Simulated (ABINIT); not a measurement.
# Beyond one shot: In2S3 (R-3c), part 2 of 3

Aim: iterate the self-energy on In2S3 (R-3c) and follow the gap from cycle to cycle.

ABINIT 10.8.3; PBEsol and many-body steps on it, plane waves. Known limits of the many-body steps: not at the basis limit; mesh may overstate the screening; no spin-orbit coupling; coarse k mesh.

So far. Step 5 (evGW0, cycle 1): Against G0W0 in ABINIT (2×2×2 mesh, 262 bands, screening to 106.1 eV, Godby-Needs plasmon pole), the gap moves by +0.242 eV. This first cycle still uses the starting levels; it takes the full correction, at all points of the mesh, and its linearised value is 1.593 eV. Step 6 (evGW0, cycle 2): Against the cycle before, the gap moves by −0.156 eV.

### 7. evGW0, cycle 3

Level of this step: evGW0 on PBEsol, plane waves, norm-conserving pseudopotentials (ABINIT).

run.abi reads:

```
acell 3*1.0 Angstrom
rprim 
  3.280500000020 1.893997558088 5.856666666700
  -3.280500000020 1.893997558088 5.856666666700
  0.000000000000 -3.787995116177 5.856666666700
ntypat 2
znucl 49 16
natom 10
typat 1 1 1 1 2 2 2 2 2 2
xred 
  0.355000000000 0.355000000000 0.355000000000
  0.145000000000 0.145000000000 0.145000000000
  0.645000000000 0.645000000000 0.645000000000
  0.855000000000 0.855000000000 0.855000000000
  0.560000000000 0.940000000000 0.250000000000
  0.250000000000 0.560000000000 0.940000000000
  0.940000000000 0.250000000000 0.560000000000
  0.440000000000 0.060000000000 0.750000000000
  0.750000000000 0.440000000000 0.060000000000
  0.060000000000 0.750000000000 0.440000000000
pp_dirpath "pseudos"
pseudos "In.upf, S.upf"
ecut 33
ngkpt 2 2 2
nshiftk 1
shiftk 0 0 0
kptopt 1
chksymbreak 0
istwfk *1
occopt 1
irdwfk 1
optdriver 4
nband 262
gwcalctyp 10
ecutsigx 33
symsigma 1
nkptgw 4
kptgw 
  0.0000000000 0.0000000000 0.0000000000
  0.5000000000 0.0000000000 0.0000000000
  0.5000000000 0.5000000000 0.0000000000
  0.5000000000 0.5000000000 0.5000000000
bdgw 
  43 70
  43 70
  43 70
  43 70
ecuteps 3.9
irdscr 1
ppmodel 1
irdqps 1
indata_prefix "in"
outdata_prefix "out"
tmpdata_prefix "tmp"
```

Command:

```console
OMP_NUM_THREADS=1 mpirun -n 8 abinit run.abi > log
```

What it wrote:

```text
.Version 10.8.3 of ABINIT. v10.8.2 released Aug 2026.

 Symmetries : space group R-3 c (#167); Bravais hR (rhombohedral)
[... echo of the input left out ...]
== DATASET  1 ==================================================================
-   mpi_nproc: 8, omp_nthreads: 1 (-1 if OMP is not activated)

--- !DatasetInfo
iteration_state: {dtset: 1, }
dimensions: {natom: 10, nkpt: 4, mband: 262, nsppol: 1, nspinor: 1, nspden: 1, mpw: 13350, }
cutoff_energies: {ecut:  33.0, pawecutdg:  -1.0, }
[...]
.  kptgw no:  2; Maximum DeltaE = (  -0.010  -0.001) for band index: 21
.  kptgw no:  3; Maximum DeltaE = (   0.013  -0.000) for band index:  5
.  kptgw no:  4; Maximum DeltaE = (  -0.005   0.000) for band index: 25

== END DATASET(S) ==============================================================
================================================================================

 -outvars: echo values of variables after computation  --------
           etotal      0.0000000000E+00
            nband         262
             nkpt           4
          spgroup         167
 [... the other variables as echoed above ...]

 Calculation completed.
```

Elapsed: 3.3 min, on 8 MPI ranks of AMD EPYC 9R45, shared host; peak memory 9.6 GiB; 26 min of CPU time.

Numbers from this step:

* quasiparticle gap on the mesh: 1.699 eV
* gap of the density functional on the mesh: 0.6218 eV
* k of the valence top: 0.5, 0, 0
* k of the conduction bottom: 0, 0, 0
* least direct quasiparticle gap on the computed points: 1.783 eV

Against the cycle before, the gap moves by +0.020 eV.

### 8. evGW0, cycle 4

run.abi is that of step 7.

What it wrote:

```text
.Version 10.8.3 of ABINIT. v10.8.2 released Aug 2026.

 Symmetries : space group R-3 c (#167); Bravais hR (rhombohedral)
[... echo of the input left out ...]
== DATASET  1 ==================================================================
-   mpi_nproc: 8, omp_nthreads: 1 (-1 if OMP is not activated)

--- !DatasetInfo
iteration_state: {dtset: 1, }
dimensions: {natom: 10, nkpt: 4, mband: 262, nsppol: 1, nspinor: 1, nspden: 1, mpw: 13350, }
cutoff_energies: {ecut:  33.0, pawecutdg:  -1.0, }
[...]
.  kptgw no:  2; Maximum DeltaE = ( -13.599  -0.000) for band index:  3
.  kptgw no:  3; Maximum DeltaE = (  -0.001   0.000) for band index:  5
.  kptgw no:  4; Maximum DeltaE = (   0.001  -0.000) for band index:  1

== END DATASET(S) ==============================================================
================================================================================

 -outvars: echo values of variables after computation  --------
           etotal      0.0000000000E+00
            nband         262
             nkpt           4
          spgroup         167
 [... the other variables as echoed above ...]

 Calculation completed.
```

Wall time 3.3 min (8 MPI ranks); peak memory 9.6 GiB.

Numbers from this step:

```yaml
quasiparticle_gap_on_the_mesh: 1.696 eV
gap_of_the_density_functional_on_the_mesh: 0.6218 eV
k_of_the_valence_top: 0.5, 0, 0
k_of_the_conduction_bottom: 0, 0, 0
least_direct_quasiparticle_gap_on_the_computed_points: 1.780 eV
```

Against the cycle before, the gap moves by −0.003 eV.

### 9. Screening, 2×2×2 mesh, 262 bands, screening to 106.1 eV

This step: RPA screening on PBEsol, plane waves, norm-conserving pseudopotentials.

run.abi: that of step 8 with these lines changed.

```diff
@@ -31,22 +31,13 @@
 irdwfk 1
-optdriver 4
+optdriver 3
 nband 262
+ecuteps 3.9
+inclvkb 2
+awtr 1
+symchi 1
 gwcalctyp 10
-ecutsigx 33
-symsigma 1
-nkptgw 4
-kptgw 
-  0.0000000000 0.0000000000 0.0000000000
-  0.5000000000 0.0000000000 0.0000000000
-  0.5000000000 0.5000000000 0.0000000000
-  0.5000000000 0.5000000000 0.5000000000
-bdgw 
-  43 70
-  43 70
-  43 70
-  43 70
-ecuteps 3.9
-irdscr 1
-ppmodel 1
-irdqps 1
+mbpt_sciss 0.938 eV
+nqptdm 1
+qptdm 
+  0 0 0
 indata_prefix "in"
```

What it wrote:

```text
.Version 10.8.3 of ABINIT. v10.8.2 released Aug 2026.

 Symmetries : space group R-3 c (#167); Bravais hR (rhombohedral)
[... echo of the input left out ...]
== DATASET  1 ==================================================================
-   mpi_nproc: 8, omp_nthreads: 1 (-1 if OMP is not activated)

--- !DatasetInfo
iteration_state: {dtset: 1, }
dimensions: {natom: 10, nkpt: 4, mband: 262, nsppol: 1, nspinor: 1, nspden: 1, mpw: 13350, }
cutoff_energies: {ecut:  33.0, pawecutdg:  -1.0, }
electrons: {nelect:   1.20000000E+02, charge:   0.00000000E+00, occopt:   1.00000000E+00, tsmear:   1.00000000E-02, }

 SCREENING: Calculation of the susceptibility and dielectric matrices

 Based on a program developped by R.W. Godby, V. Olevano, G. Onida, and L. Reining.
 Incorporated in ABINIT by V. Olevano, G.-M. Rignanese, and M. Torrent.
.Using double precision arithmetic ; gwpc =  8

[... cell and pseudopotentials left out ...]
--------------------------------------------------------------------------------

 ==== K-mesh for the wavefunctions ====
 Number of points in the irreducible wedge :     4
[... list of points left out ...]
 Together with 12 symmetry operations and time-reversal symmetry
 yields     8 points in the full Brillouin Zone.

 ==== Q-mesh for the screening function ====
 Number of points in the irreducible wedge :     4
[... list of points left out ...]
 Together with 12 symmetry operations and time-reversal symmetry
 yields     8 points in the full Brillouin Zone.

 setmesh: FFT mesh size selected  =    48x   48x   48
          total number of points  =       110592

 vcoul_init : cutoff-mode = AUXILIARY_FUNCTION
 q-points for optical limit:   1
     1)      0.000010    0.000020    0.000030

 Dielectric matrix will be calculated only for some
 selected q points provided by the user through the input variables
 nqptdm and qptdm

- screening: taking advantage of time-reversal symmetry
- Maximum band index for partially occupied states nbvw = 60
- Remaining bands to be divided among processors   nbcw = 202
- Number of bands treated by each node ~25

 rdqps: reading QP wavefunctions of the previous step
        looking for file in_QPS
 file not found, 1st iteration initialized with KS eigenelements

 screening : performing a first self-consistency
 update of the energies in W by a scissor operator
 applying a scissor operator of [eV] :   0.938

 Number of electrons calculated from density =  120.0000; Expected =  120.0000
 average of density, n =  0.081445
 r_s =    1.4311
 omega_plasma =   27.5288 [eV]

 calculating chi0 at frequencies [eV] :
  1    0.000000E+00    0.000000E+00
  2    0.000000E+00    2.752880E+01

--------------------------------------------------------------------------------
  q-point number  1        q = ( 0.000000, 0.000000, 0.000000) [r.l.u.]
--------------------------------------------------------------------------------
[... chi0 elements left out ...]
 For q-point:  0.000010 0.000020 0.000030
  dielectric constant =  22.5918
  dielectric constant without local fields =  23.4678

  Average fulfillment of the sum rule on Im[epsilon] for q-point    1 :     51.14  [%]
[... wings left out ...]
== END DATASET(S) ==============================================================
================================================================================

 -outvars: echo values of variables after computation  --------
           etotal      0.0000000000E+00
            nband         262
             nkpt           4
          spgroup         167
 [... the other variables as echoed above ...]

 Calculation completed.
```

It took 81 s on 8 MPI ranks; peak memory 7.1 GiB.

This step gave:

| Item | Value |
| --- | --- |
| ε∞ with local fields, on this mesh, along the program's q direction | 22.59 |
| the same without local fields | 23.47 |
| plasma frequency | 27.53 eV |
| plane waves in the screening matrix | 549 |

This screening uses the functional's bands under a rigid shift, the mean opening of the cycle before.

### 10. Screening, 2×2×2 mesh, 262 bands, screening to 106.1 eV

This step: RPA screening on PBEsol from quasiparticle energies, plane waves, norm-conserving pseudopotentials.

run.abi: that of step 9 with these lines changed.

```diff
@@ -37,7 +37,9 @@
 symchi 1
+irdqps 1
 gwcalctyp 10
-mbpt_sciss 0.938 eV
-nqptdm 1
+nqptdm 3
 qptdm 
-  0 0 0
+  0.5000000000 0.0000000000 0.0000000000
+  0.5000000000 0.5000000000 0.0000000000
+  0.5000000000 0.5000000000 0.5000000000
 indata_prefix "in"
```

mrgscr.stdin reads:

```
2
merged
q0_SCR
out_SCR
1
```

Command:

```console
OMP_NUM_THREADS=1 mpirun -n 8 abinit run.abi > log; mrgscr < mrgscr.stdin
```

What it wrote:

```text
.Version 10.8.3 of ABINIT. v10.8.2 released Aug 2026.

 Symmetries : space group R-3 c (#167); Bravais hR (rhombohedral)
[... echo of the input left out ...]
== DATASET  1 ==================================================================
-   mpi_nproc: 8, omp_nthreads: 1 (-1 if OMP is not activated)

--- !DatasetInfo
iteration_state: {dtset: 1, }
dimensions: {natom: 10, nkpt: 4, mband: 262, nsppol: 1, nspinor: 1, nspden: 1, mpw: 13350, }
cutoff_energies: {ecut:  33.0, pawecutdg:  -1.0, }
[...]
q-point number  1        q = ( 0.500000, 0.000000, 0.000000) [r.l.u.]
--------------------------------------------------------------------------------
[... chi0 elements left out ...]
  Average fulfillment of the sum rule on Im[epsilon] for q-point    2 :     53.80  [%]

--------------------------------------------------------------------------------
  q-point number  2        q = ( 0.500000, 0.500000, 0.000000) [r.l.u.]
--------------------------------------------------------------------------------
[... chi0 elements left out ...]
  Average fulfillment of the sum rule on Im[epsilon] for q-point    3 :     53.19  [%]

 [... 1 further q-points ...]
```

Elapsed: 34 s, on 8 MPI ranks; peak memory 6 GiB; 4.6 min of CPU time.

This step gave:

```yaml
plasma_frequency: 27.53 eV
plane_waves_in_the_screening_matrix: 549
```

This screening reads the quasiparticle levels of the cycle before.

### 11. evGW, cycle 1

This step: evGW on PBEsol, plane waves, norm-conserving pseudopotentials.

run.abi: that of step 10 with these lines changed.

```diff
@@ -31,12 +31,10 @@
 irdwfk 1
-optdriver 3
+optdriver 4
 nband 262
-ecuteps 3.9
-inclvkb 2
-awtr 1
-symchi 1
-irdqps 1
 gwcalctyp 10
-nqptdm 3
-qptdm 
+ecutsigx 33
+symsigma 1
+nkptgw 4
+kptgw 
+  0.0000000000 0.0000000000 0.0000000000
   0.5000000000 0.0000000000 0.0000000000
@@ -44,2 +42,11 @@
   0.5000000000 0.5000000000 0.5000000000
+bdgw 
+  43 70
+  43 70
+  43 70
+  43 70
+ecuteps 3.9
+irdscr 1
+ppmodel 1
+irdqps 1
 indata_prefix "in"
```

Command:

```console
OMP_NUM_THREADS=1 mpirun -n 8 abinit run.abi > log
```

What it wrote:

```text
.Version 10.8.3 of ABINIT. v10.8.2 released Aug 2026.

 Symmetries : space group R-3 c (#167); Bravais hR (rhombohedral)
[... echo of the input left out ...]
== DATASET  1 ==================================================================
-   mpi_nproc: 8, omp_nthreads: 1 (-1 if OMP is not activated)

--- !DatasetInfo
iteration_state: {dtset: 1, }
dimensions: {natom: 10, nkpt: 4, mband: 262, nsppol: 1, nspinor: 1, nspden: 1, mpw: 13350, }
cutoff_energies: {ecut:  33.0, pawecutdg:  -1.0, }
[...]
.  kptgw no:  2; Maximum DeltaE = ( -13.663   0.000) for band index:  1
.  kptgw no:  3; Maximum DeltaE = (   0.057  -0.000) for band index:  7
.  kptgw no:  4; Maximum DeltaE = (   0.041   0.000) for band index:  5

== END DATASET(S) ==============================================================
================================================================================

 -outvars: echo values of variables after computation  --------
           etotal      0.0000000000E+00
            nband         262
             nkpt           4
          spgroup         167
 [... the other variables as echoed above ...]

 Calculation completed.
```

Elapsed: 3.4 min, on 8 MPI ranks; peak memory 9.6 GiB; 27 min of CPU time.

This step gave:

| Property | Result |
| --- | --- |
| quasiparticle gap on the mesh | 1.816 eV |
| gap of the density functional on the mesh | 0.6218 eV |
| k of the valence top | 0.5, 0, 0 |
| k of the conduction bottom | 0, 0, 0 |
| least direct quasiparticle gap on the computed points | 1.901 eV |

Against G0W0 in ABINIT (2×2×2 mesh, 262 bands, screening to 106.1 eV, Godby-Needs plasmon pole), the gap moves by +0.223 eV.

### 12. Screening, 2×2×2 mesh, 262 bands, screening to 106.1 eV

This step: RPA screening on PBEsol, plane waves, norm-conserving pseudopotentials.

run.abi: that of step 11 with these lines changed.

```diff
@@ -31,22 +31,13 @@
 irdwfk 1
-optdriver 4
+optdriver 3
 nband 262
+ecuteps 3.9
+inclvkb 2
+awtr 1
+symchi 1
 gwcalctyp 10
-ecutsigx 33
-symsigma 1
-nkptgw 4
-kptgw 
-  0.0000000000 0.0000000000 0.0000000000
-  0.5000000000 0.0000000000 0.0000000000
-  0.5000000000 0.5000000000 0.0000000000
-  0.5000000000 0.5000000000 0.5000000000
-bdgw 
-  43 70
-  43 70
-  43 70
-  43 70
-ecuteps 3.9
-irdscr 1
-ppmodel 1
-irdqps 1
+mbpt_sciss 1.066 eV
+nqptdm 1
+qptdm 
+  0 0 0
 indata_prefix "in"
```

What it wrote:

```text
.Version 10.8.3 of ABINIT. v10.8.2 released Aug 2026.

 Symmetries : space group R-3 c (#167); Bravais hR (rhombohedral)
[... echo of the input left out ...]
== DATASET  1 ==================================================================
-   mpi_nproc: 8, omp_nthreads: 1 (-1 if OMP is not activated)

--- !DatasetInfo
iteration_state: {dtset: 1, }
dimensions: {natom: 10, nkpt: 4, mband: 262, nsppol: 1, nspinor: 1, nspden: 1, mpw: 13350, }
cutoff_energies: {ecut:  33.0, pawecutdg:  -1.0, }
[...]
[... chi0 elements left out ...]
 For q-point:  0.000010 0.000020 0.000030
  dielectric constant =  21.4157
  dielectric constant without local fields =  22.2363

  Average fulfillment of the sum rule on Im[epsilon] for q-point    1 :     51.43  [%]
[... wings left out ...]
== END DATASET(S) ==============================================================
================================================================================

 -outvars: echo values of variables after computation  --------
           etotal      0.0000000000E+00
            nband         262
             nkpt           4
          spgroup         167
 [... the other variables as echoed above ...]

 Calculation completed.
```

Run time: 77 s. Hardware: 8 MPI ranks; peak memory 7.1 GiB.

This step gave:

- ε∞ with local fields, on this mesh, along the program's q direction: 21.42
- the same without local fields: 22.24
- plasma frequency: 27.53 eV
- plane waves in the screening matrix: 549

This screening uses the functional's bands under a rigid shift, the mean opening of the cycle before.

(Continued in part 3 of 3.)

[Paths, hosts, dates, memory and timing lines, banners, echoed tables and standing remarks are left out of the program output.]

[Logs are printed without paths, hosts, clocks, repeated set-up lines and the standing remarks that a program may print on its own settings, such as how far it seeks lower states.]

[Runs of the session that timed out or met a known fault of the program may be left out.]

[Hosts, paths, dates, database ids (printed as entryN), source tags and the programs' standing remarks are cut or masked in the printed files.]

[G0W0 gaps are taken among the corrected bands and points alone; a level outside them can change the order at an edge.]

[Where the unnamed code stands beside ABINIT at settings called matched, ABINIT's density can come from a denser mesh and the files from another edition; pairs whose starting gaps differed by over 0.03 eV were left out, so agreement reads better than it is.]
